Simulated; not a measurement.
# AlAs (F-43m): how ε∞ follows the gap

The empty bands of AlAs (F-43m) are shifted up rigidly by Δ, and ε∞ is computed for each shift.

Cell: a, b, c = 4.003, 4.003, 4.003 Å (primitive vectors), 2 atoms.

Method: PBE, independent particles, k-mesh 8×8×8 with interpolation inside its cells, Gaussian parameter 0.1 eV.

Launch of the response step: `dft run input.yaml --threads 4 --pin off --max-ram 8192MiB --backend cpu --events-out ev --progress --plain --runs-dir out`. The series took 26 s in all, on 4 threads of Arm Neoverse V1, with other jobs on the host.

```
Δ (eV)     ε∞
  0.00      ?
  0.40  9.138
  0.80  8.523
  1.20  7.999
  1.60  7.546
  2.00  7.150
```

With one effective transition at E₀ and fixed dipole strength, ε∞ − 1 = A/(E₀ + Δ), so 1/(ε∞ − 1) is linear in Δ.

Working, on the rows shown:

| x = Δ (eV) | y = 1/(ε∞ − 1) |
| --- | --- |
| 0.4 | 0.12288 |
| 0.8 | 0.132926 |
| 1.2 | 0.142878 |
| 1.6 | 0.152765 |
| 2 | 0.162602 |

Means: x̄ = 1.2, ȳ = 0.14281. Σ(x − x̄)(y − ȳ) = 0.03971, Σ(x − x̄)² = 1.6. Slope = 0.03971 / 1.6 = 0.02482; intercept = ȳ − slope · x̄ = 0.11303. Turned back into ε∞, the line misses the rows shown by at most 0.0049.

**Question.** Predict the last column of the withheld row from the fit.

**Answer.** At x = 0 the line gives y = 0.11303, that is 9.848. The run gave 9.870, so the extrapolation is off by 0.022, 0.8 % of the range in the table.

Refitted with all rows, the slope is 0.02492 and the intercept 0.11288. These give E₀ = intercept/slope = 4.5 eV, far above the least direct gap of 2.05 eV: most of the screening comes from transitions well over the edge. Over the first step ε∞ falls by 19 % per eV. Excitons are left out and so are local fields; PBE gaps are as a rule too small. Spin-orbit coupling is left out.

[Logs are printed without paths, hosts, clocks, repeated set-up lines and the standing remarks that a program may print on its own settings, such as how far it seeks lower states.]
